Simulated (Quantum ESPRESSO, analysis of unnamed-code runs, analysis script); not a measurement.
**Mg_Al in AlN (P6_3mc): levels and formation energies (Quantum ESPRESSO)**

At which Fermi levels does Mg_Al in AlN (P6_3mc) change its charge? Model: a cell of 72 host atoms with 1 Al taken out and 1 Mg put in.

Method: Quantum ESPRESSO plane-wave DFT, PBEsol, GBRV 1.5 PBEsol potentials, in Quantum ESPRESSO 7.5.

## Step 1: The structure

The cell holds 72 atoms: 35 Al, 36 N and 1 Mg. Its edges and angles: a = 9.345 Å, b = 9.345 Å, c = 9.978 Å, α = 90.0°, β = 90.0°, γ = 120.0°. It derives from AlN (space group P6_3mc). Nearest the centre at fractional (0.444, 0.556, 0.500): Mg34 at 0.00 Å, N11 at 1.89 Å, N43 at 1.89 Å, N35 at 1.89 Å, N40 at 1.90 Å, Al9 at 3.08 Å, Al13 at 3.08 Å, Al41 at 3.08 Å.

As a file:

```
CELL_PARAMETERS angstrom
9.34497 0.00000 0.00000
-4.67248 8.09298 0.00000
0.00000 0.00000 9.97783
ATOMIC_POSITIONS crystal
Al 0.22222 0.11111 0.24956
Al 0.11111 0.22222 0.49956
N 0.22222 0.11111 0.44044
N 0.11111 0.22222 0.19044
Al 0.22222 0.11111 0.74956
Al 0.11111 0.22222 0.99956
N 0.22222 0.11111 0.94044
N 0.11111 0.22222 0.69044
Al 0.22222 0.44444 0.24956
Al 0.11111 0.55556 0.49956
N 0.22222 0.44444 0.44044
N 0.11111 0.55556 0.19044
Al 0.22222 0.44444 0.74956
Al 0.11111 0.55556 0.99956
N 0.22222 0.44444 0.94044
N 0.11111 0.55556 0.69044
Al 0.22222 0.77778 0.24956
Al 0.11111 0.88889 0.49956
N 0.22222 0.77778 0.44044
N 0.11111 0.88889 0.19044
Al 0.22222 0.77778 0.74956
Al 0.11111 0.88889 0.99956
N 0.22222 0.77778 0.94044
N 0.11111 0.88889 0.69044
Al 0.55556 0.11111 0.24956
Al 0.44444 0.22222 0.49956
N 0.55556 0.11111 0.44044
N 0.44444 0.22222 0.19044
Al 0.55556 0.11111 0.74956
Al 0.44444 0.22222 0.99956
N 0.55556 0.11111 0.94044
N 0.44444 0.22222 0.69044
Al 0.55556 0.44444 0.24956
Mg 0.44444 0.55556 0.49956
N 0.55556 0.44444 0.44044
N 0.44444 0.55556 0.19044
Al 0.55556 0.44444 0.74956
Al 0.44444 0.55556 0.99956
N 0.55556 0.44444 0.94044
N 0.44444 0.55556 0.69044
Al 0.55556 0.77778 0.24956
Al 0.44444 0.88889 0.49956
N 0.55556 0.77778 0.44044
N 0.44444 0.88889 0.19044
Al 0.55556 0.77778 0.74956
Al 0.44444 0.88889 0.99956
N 0.55556 0.77778 0.94044
N 0.44444 0.88889 0.69044
Al 0.88889 0.11111 0.24956
Al 0.77778 0.22222 0.49956
N 0.88889 0.11111 0.44044
N 0.77778 0.22222 0.19044
Al 0.88889 0.11111 0.74956
Al 0.77778 0.22222 0.99956
N 0.88889 0.11111 0.94044
N 0.77778 0.22222 0.69044
Al 0.88889 0.44444 0.24956
Al 0.77778 0.55556 0.49956
N 0.88889 0.44444 0.44044
N 0.77778 0.55556 0.19044
Al 0.88889 0.44444 0.74956
Al 0.77778 0.55556 0.99956
N 0.88889 0.44444 0.94044
N 0.77778 0.55556 0.69044
Al 0.88889 0.77778 0.24956
Al 0.77778 0.88889 0.49956
N 0.88889 0.77778 0.44044
N 0.77778 0.88889 0.19044
Al 0.88889 0.77778 0.74956
Al 0.77778 0.88889 0.99956
N 0.88889 0.77778 0.94044
N 0.77778 0.88889 0.69044
```

The host's dielectric constants go in as inputs: (4.51, 4.51, 4.73) along x, y and z for the electrons alone, (8.19, 8.19, 9.69) along x, y and z with the ions, from a response run on this crystal (DFPT, PBEsol, ph.x of Quantum ESPRESSO) at that run's own cell.

The cell's shortest repeat is 9.3 Å.

## Step 2: Quantum ESPRESSO: the charge states

Each charge needs its own total energy at its own relaxed structure. These runs start from structures relaxed at a lower cutoff in the same cell. A uniform background keeps charged cells neutral.

Method: Quantum ESPRESSO plane-wave DFT, PBEsol, GBRV 1.5 PBEsol potentials. One state in full; the table below says how the others differ.

The input, pw.in:

```
&CONTROL
  calculation = 'relax'
  prefix = 'pwscf'
  outdir = './tmp'
  pseudo_dir = './pseudo'
  tprnfor = .true.
  disk_io = 'low'
  nstep = 70
  forc_conv_thr = 0.00097
  etot_conv_thr = 0.0001
/
&SYSTEM
  ibrav = 0
  nat = 72
  ntyp = 3
  ecutwfc = 40
  ecutrho = 324
  nbnd = 152
  occupations = 'fixed'
  tot_charge = -1
  nosym = .true.
/
&ELECTRONS
  conv_thr = 7d-08
  electron_maxstep = 100
  mixing_beta = 0.5
/
&IONS
  ion_dynamics = 'bfgs'
/
ATOMIC_SPECIES
Al    26.9815 al_pbesol_v1.uspp.F.UPF
N     14.0070 n_pbesol_v1.2.uspp.F.UPF
Mg    24.3050 mg_pbesol_v1.4.uspp.F.UPF
CELL_PARAMETERS angstrom
   9.3449669907   -0.0000000009    0.0000000000
  -4.6724836458    8.0929788935    0.0000000000
   0.0000000000    0.0000000000    9.9778323650
ATOMIC_POSITIONS crystal
Al     0.2220533972    0.1113675893    0.2501924110
Al     0.1103092836    0.2236277593    0.4992544738
[... 6 atom lines left out ...]
Al     0.2202524751    0.4436077845    0.2502579805
[... 1 atom line left out ...]
N      0.2068651859    0.4375707127    0.4362326104
[... 1 atom line left out ...]
Al     0.2231728726    0.4453773172    0.7510468417
[... 19 atom lines left out ...]
Al     0.5558539385    0.4432665735    0.2502518245
Mg     0.4444002043    0.5558742871    0.4984553337
N      0.5623909303    0.4376263023    0.4363414065
N      0.4441779439    0.5549521741    0.1903494581
Al     0.5551880243    0.4450322042    0.7509932916
[... 2 atom lines left out ...]
N      0.4447533393    0.5557339397    0.7040091367
Al     0.5557467570    0.7788730902    0.2502770879
[... 1 atom line left out ...]
N      0.5627337761    0.7931950743    0.4362106218
[... 1 atom line left out ...]
Al     0.5552022521    0.7773226727    0.7510184615
[... 26 atom lines left out ...]
N      0.7781397661    0.8893625314    0.6908970371
K_POINTS crystal
1
0.25 0.25 0.25 1.0
```

The input, pp_potential.in:

```
&INPUTPP
  prefix = 'pwscf'
  outdir = './tmp'
  filplot = 'potential.dat'
  plot_num = 11
/
&PLOT
  nfile = 1
  filepp(1) = 'potential.dat'
  iflag = 3
  output_format = 6
  fileout = 'potential.cube'
/
```

On the command line:

```
> OMP_NUM_THREADS=1 mpirun -n 4 pw.x -in pw.in > pw.out
> OMP_NUM_THREADS=1 mpirun -n 4 pp.x -in pp_potential.in > pp_potential.out
```

The log of the run:

```text
[shortened: banners, details of potentials and solvers, and blank lines are left out]
     one sub-group per band group will be used
     scalapack distributed-memory algorithm (size of sub-group:  2*  2 procs)
     bravais-lattice index     =            0
     lattice parameter (alat)  =      17.6594  a.u.
     unit-cell volume          =    5092.3587 (a.u.)^3
     number of atoms/cell      =           72
     number of atomic types    =            3
     number of electrons       =       296.00
     number of Kohn-Sham states=          152
     kinetic-energy cutoff     =      40.0000  Ry
     charge density cutoff     =     324.0000  Ry
     scf convergence threshold =      7.0E-08
     mixing beta               =       0.5000
     number of iterations used =            8  plain     mixing
     energy convergence thresh.=      1.0E-04
     force convergence thresh. =      9.7E-04
     Exchange-correlation= SLA  PW   PSX  PSC
                           (   1   4  10   8   0   0   0)
     nstep                     =           70
     crystal axes: (cart. coord. in units of alat)
               a(1) = (   1.000000  -0.000000   0.000000 )
               a(2) = (  -0.500000   0.866025   0.000000 )
               a(3) = (   0.000000   0.000000   1.067723 )
     PseudoPot. # 1 for Al read from file:
     al_pbesol_v1.uspp.F.UPF
     Pseudo is Ultrasoft + core correction, Zval =  3.0
[...]
PseudoPot. # 2 for N  read from file:
     n_pbesol_v1.2.uspp.F.UPF
     Pseudo is Ultrasoft + core correction, Zval =  5.0
     PseudoPot. # 3 for Mg read from file:
     mg_pbesol_v1.4.uspp.F.UPF
     Pseudo is Ultrasoft, Zval = 10.0
[...]
k = 0.2500 0.4330 0.2341 ( 21770 PWs)   bands (ev):
   -64.6044 -31.6026 -31.5968 -31.5937  -7.9144  -7.6168  -7.5322  -7.4387
[...]
highest occupied, lowest unoccupied level (ev):     7.0195   12.1002
!    total energy              =   -1088.73477993 Ry
     estimated scf accuracy    <       0.00000004 Ry
[...]
convergence has been achieved in  13 iterations
     Forces acting on atoms (cartesian axes, Ry/au):
     atom    1 type  1   force =     0.00001229   -0.00018411    0.00018721
[...]
Total force =     0.006982     Total SCF correction =     0.000179
[...]
number of scf cycles    =   1
     number of bfgs steps    =   0
     energy             new  =   -1088.7347799343 Ry
     new trust radius        =       0.0027669387 bohr
[...]
ATOMIC_POSITIONS (crystal)
Al               0.2220480741        0.1113555510        0.2502023397
[...]
Self-consistent Calculation
[...]
k = 0.2500 0.4330 0.2341 ( 21770 PWs)   bands (ev):
   -64.5863 -31.5848 -31.5792 -31.5762  -7.9140  -7.6164  -7.5325  -7.4382
[...]
highest occupied, lowest unoccupied level (ev):     7.0181   12.0998
!    total energy              =   -1088.73485550 Ry
[...]
convergence has been achieved in   6 iterations
     Forces acting on atoms (cartesian axes, Ry/au):
     atom    1 type  1   force =     0.00004707    0.00003006    0.00008062
[...]
Total force =     0.003274     Total SCF correction =     0.000041
[...]
bfgs converged in   3 scf cycles and   2 bfgs steps
[...]
End of BFGS Geometry Optimization
     Final energy             =   -1088.7348554977 Ry
[...]
ATOMIC_POSITIONS (crystal)
Al               0.2220462364        0.1113474681        0.2502162843
[...]
JOB DONE.
```

It took 2.8 min on 4 MPI ranks of Arm Neoverse V1, shared host; peak memory 2.2 GiB.

The runs, on 4 MPI ranks of Arm Neoverse V1, shared host:

```
charge  moment held (μB)                k-points  occupations    outcome  force calls  largest force component (eV/Å)     time
    −1           no spin  one point at (¼, ¼, ¼)        fixed  converged            3                           0.021  2.8 min
     0                 1  one point at (¼, ¼, ¼)        fixed  converged            3                           0.023  7.3 min
```

## Step 3: Corrections and levels

A charged cell interacts with its periodic copies and the background. The energy of a point charge, screened by the host's static dielectric constant, removes the leading part. The potential at far atoms (Gaussian weight of 0.7 Å), less the host's and less the model's, gives a shift, which enters times the charge.

The host is the defect-free supercell at the same k-points; band edges come from the unit cell, dense mesh. Chemical potentials: Al (fcc), Mg (hcp) and N (N2 molecule), in the same program.

Quantum ESPRESSO, by state, in eV:

```
charge  moment (μB)  energy over the host, electrons at the valence top  point-charge term  shift at far sites  its spread  correction
    −1            0                                            -1608.13              0.261               0.005       0.019       0.256
     0            1                                            -1608.10              0.000              -0.054       0.030       0.000
```

Potentials at atomic sites for charge −1, some of the atoms:

```
atom  distance from the model charge, at the starting site (Å)  potential less the host's (eV)  point-charge model (eV)
 N35                                                     2.009                           0.516                    0.309
Al33                                                     3.076                           0.106                    0.070
 N36                                                     3.086                           0.187                    0.087
Al42                                                     3.117                           0.102                    0.051
 N16                                                     3.654                          -0.021                   -0.009
 N72                                                     3.656                          -0.022                   -0.010
Al17                                                     4.376                          -0.078                   -0.064
 N12                                                     4.399                          -0.043                   -0.065
 N15                                                     4.778                          -0.063                   -0.063
Al49                                                     5.363                          -0.064                   -0.086
Al53                                                     5.369                          -0.106                   -0.086
 N23                                                     5.684                          -0.112                   -0.112
Al70                                                     5.881                          -0.111                   -0.104
 N20                                                     6.212                          -0.081                   -0.110
Al54                                                     7.345                          -0.141                   -0.130
```

Levels between the charges obtained, the lowest state of each, in eV from the valence top:

```
 level  corrected  uncorrected
(0/−1)      0.226       -0.030
```

Limit set by the element alone; other compounds of these elements are not counted. Chemical potentials from the elements' reference states: Al 0.00 eV, N -2.98 eV, Mg 0.00 eV. Formation energy by charge state (Al-rich; gap 4.08 eV):

```
charge  at valence top (eV)  at conduction bottom (eV)  correction included (eV)
     0                 3.52                       3.52                      0.00
    −1                 3.75                      -0.33                      0.26
```

(Fermi level (eV), lowest formation energy (eV)): (0.00, 3.52), (0.37, 3.38), (0.74, 3.01), (1.11, 2.64), (1.48, 2.27), (1.85, 1.90), (2.22, 1.52), (2.59, 1.15), (2.96, 0.78), (3.33, 0.41), (3.71, 0.04), (4.08, -0.33)

Limit set by the element alone; other compounds of these elements are not counted. Chemical potentials from the elements' reference states: N 0.00 eV, Al -2.98 eV, Mg 0.00 eV. Formation energies (N-rich), with the Fermi level at the valence top and at the conduction bottom (gap 4.08 eV):

```
charge  at valence top (eV)  at conduction bottom (eV)  correction included (eV)
     0                 0.54                       0.54                      0.00
    −1                 0.76                      -3.31                      0.26
```

Fermi level (eV), lowest formation energy (eV) and a bar from the least value:
```
     0.00       0.54 ##############################
     0.37       0.39 #############################
     0.74       0.02 ##########################
     1.11      -0.35 #######################
     1.48      -0.72 ####################
     1.85      -1.09 #################
     2.22      -1.46 ##############
     2.59      -1.83 ############
     2.96      -2.20 #########
     3.33      -2.57 ######
     3.71      -2.94 ###
     4.08      -3.31
```

## Step 4: Results

| Property | Result |
| --- | --- |
| gap of the host | 4.08 eV |
| formation energy at charge minus 1, Fermi level at the valence top, the exchanged atoms from their elements | 3.75 eV |

With Quantum ESPRESSO, Mg_Al has (0/−1) at 0.23 eV from the valence top, in doubt (see the remarks), in a gap of 4.08 eV (charges −1 to 0 were run). The largest correction, 0.256 eV at charge −1, is 0.261 eV from the point charge and -0.005 eV from the shift. (0/−1) stands at 0.23 eV corrected and at 0.02 eV with the shift of the neutral cell alone; the second value is within 0.25 eV of a band edge or past it. The correction assumes a bound carrier. At this k-point the host supercell misses the unit cell's energy on a dense mesh by 0.016 eV an atom, so the levels may move on a mesh. At charge 0 the lowest empty level stands within 0.1 eV of the host's valence top or under it, so that hole isn't clearly bound. Under Al-rich conditions the lowest formation energy of the charges run is negative for Fermi levels from 3.75 to 4.08 eV. Under N-rich conditions the lowest formation energy of the charges run is negative for Fermi levels from 0.77 to 4.08 eV. The foreign element is taken from its own standard phase; compounds that it forms with the host's elements would lower its chemical potential, for oxides and fluorides by several eV, and raise these energies as much. Where the chemical potentials rest on the N2 molecule, as in the limit rich in that element, it is taken at 0 K, with no correction of the binding and no zero-point energy. Keep in mind: one k-point off the zone centre stands for the whole zone; PBEsol makes the gap too small and tends to spread out bound carriers.

[Logs are printed without paths, hosts, clocks, repeated set-up lines and the standing remarks that a program may print on its own settings, such as how far it seeks lower states.]

[Hosts, paths, dates, database ids (printed as entryN), source tags and the programs' standing remarks are cut or masked in the printed files.]

[Where a table of states has a column of steps, it counts the stored structures, which are thinned; the runs took as many ionic steps or more.]

[For some hosts the program warned that the k-mesh of the response run may be too coarse for force constants and the static dielectric constant; such warnings are not shown here.]
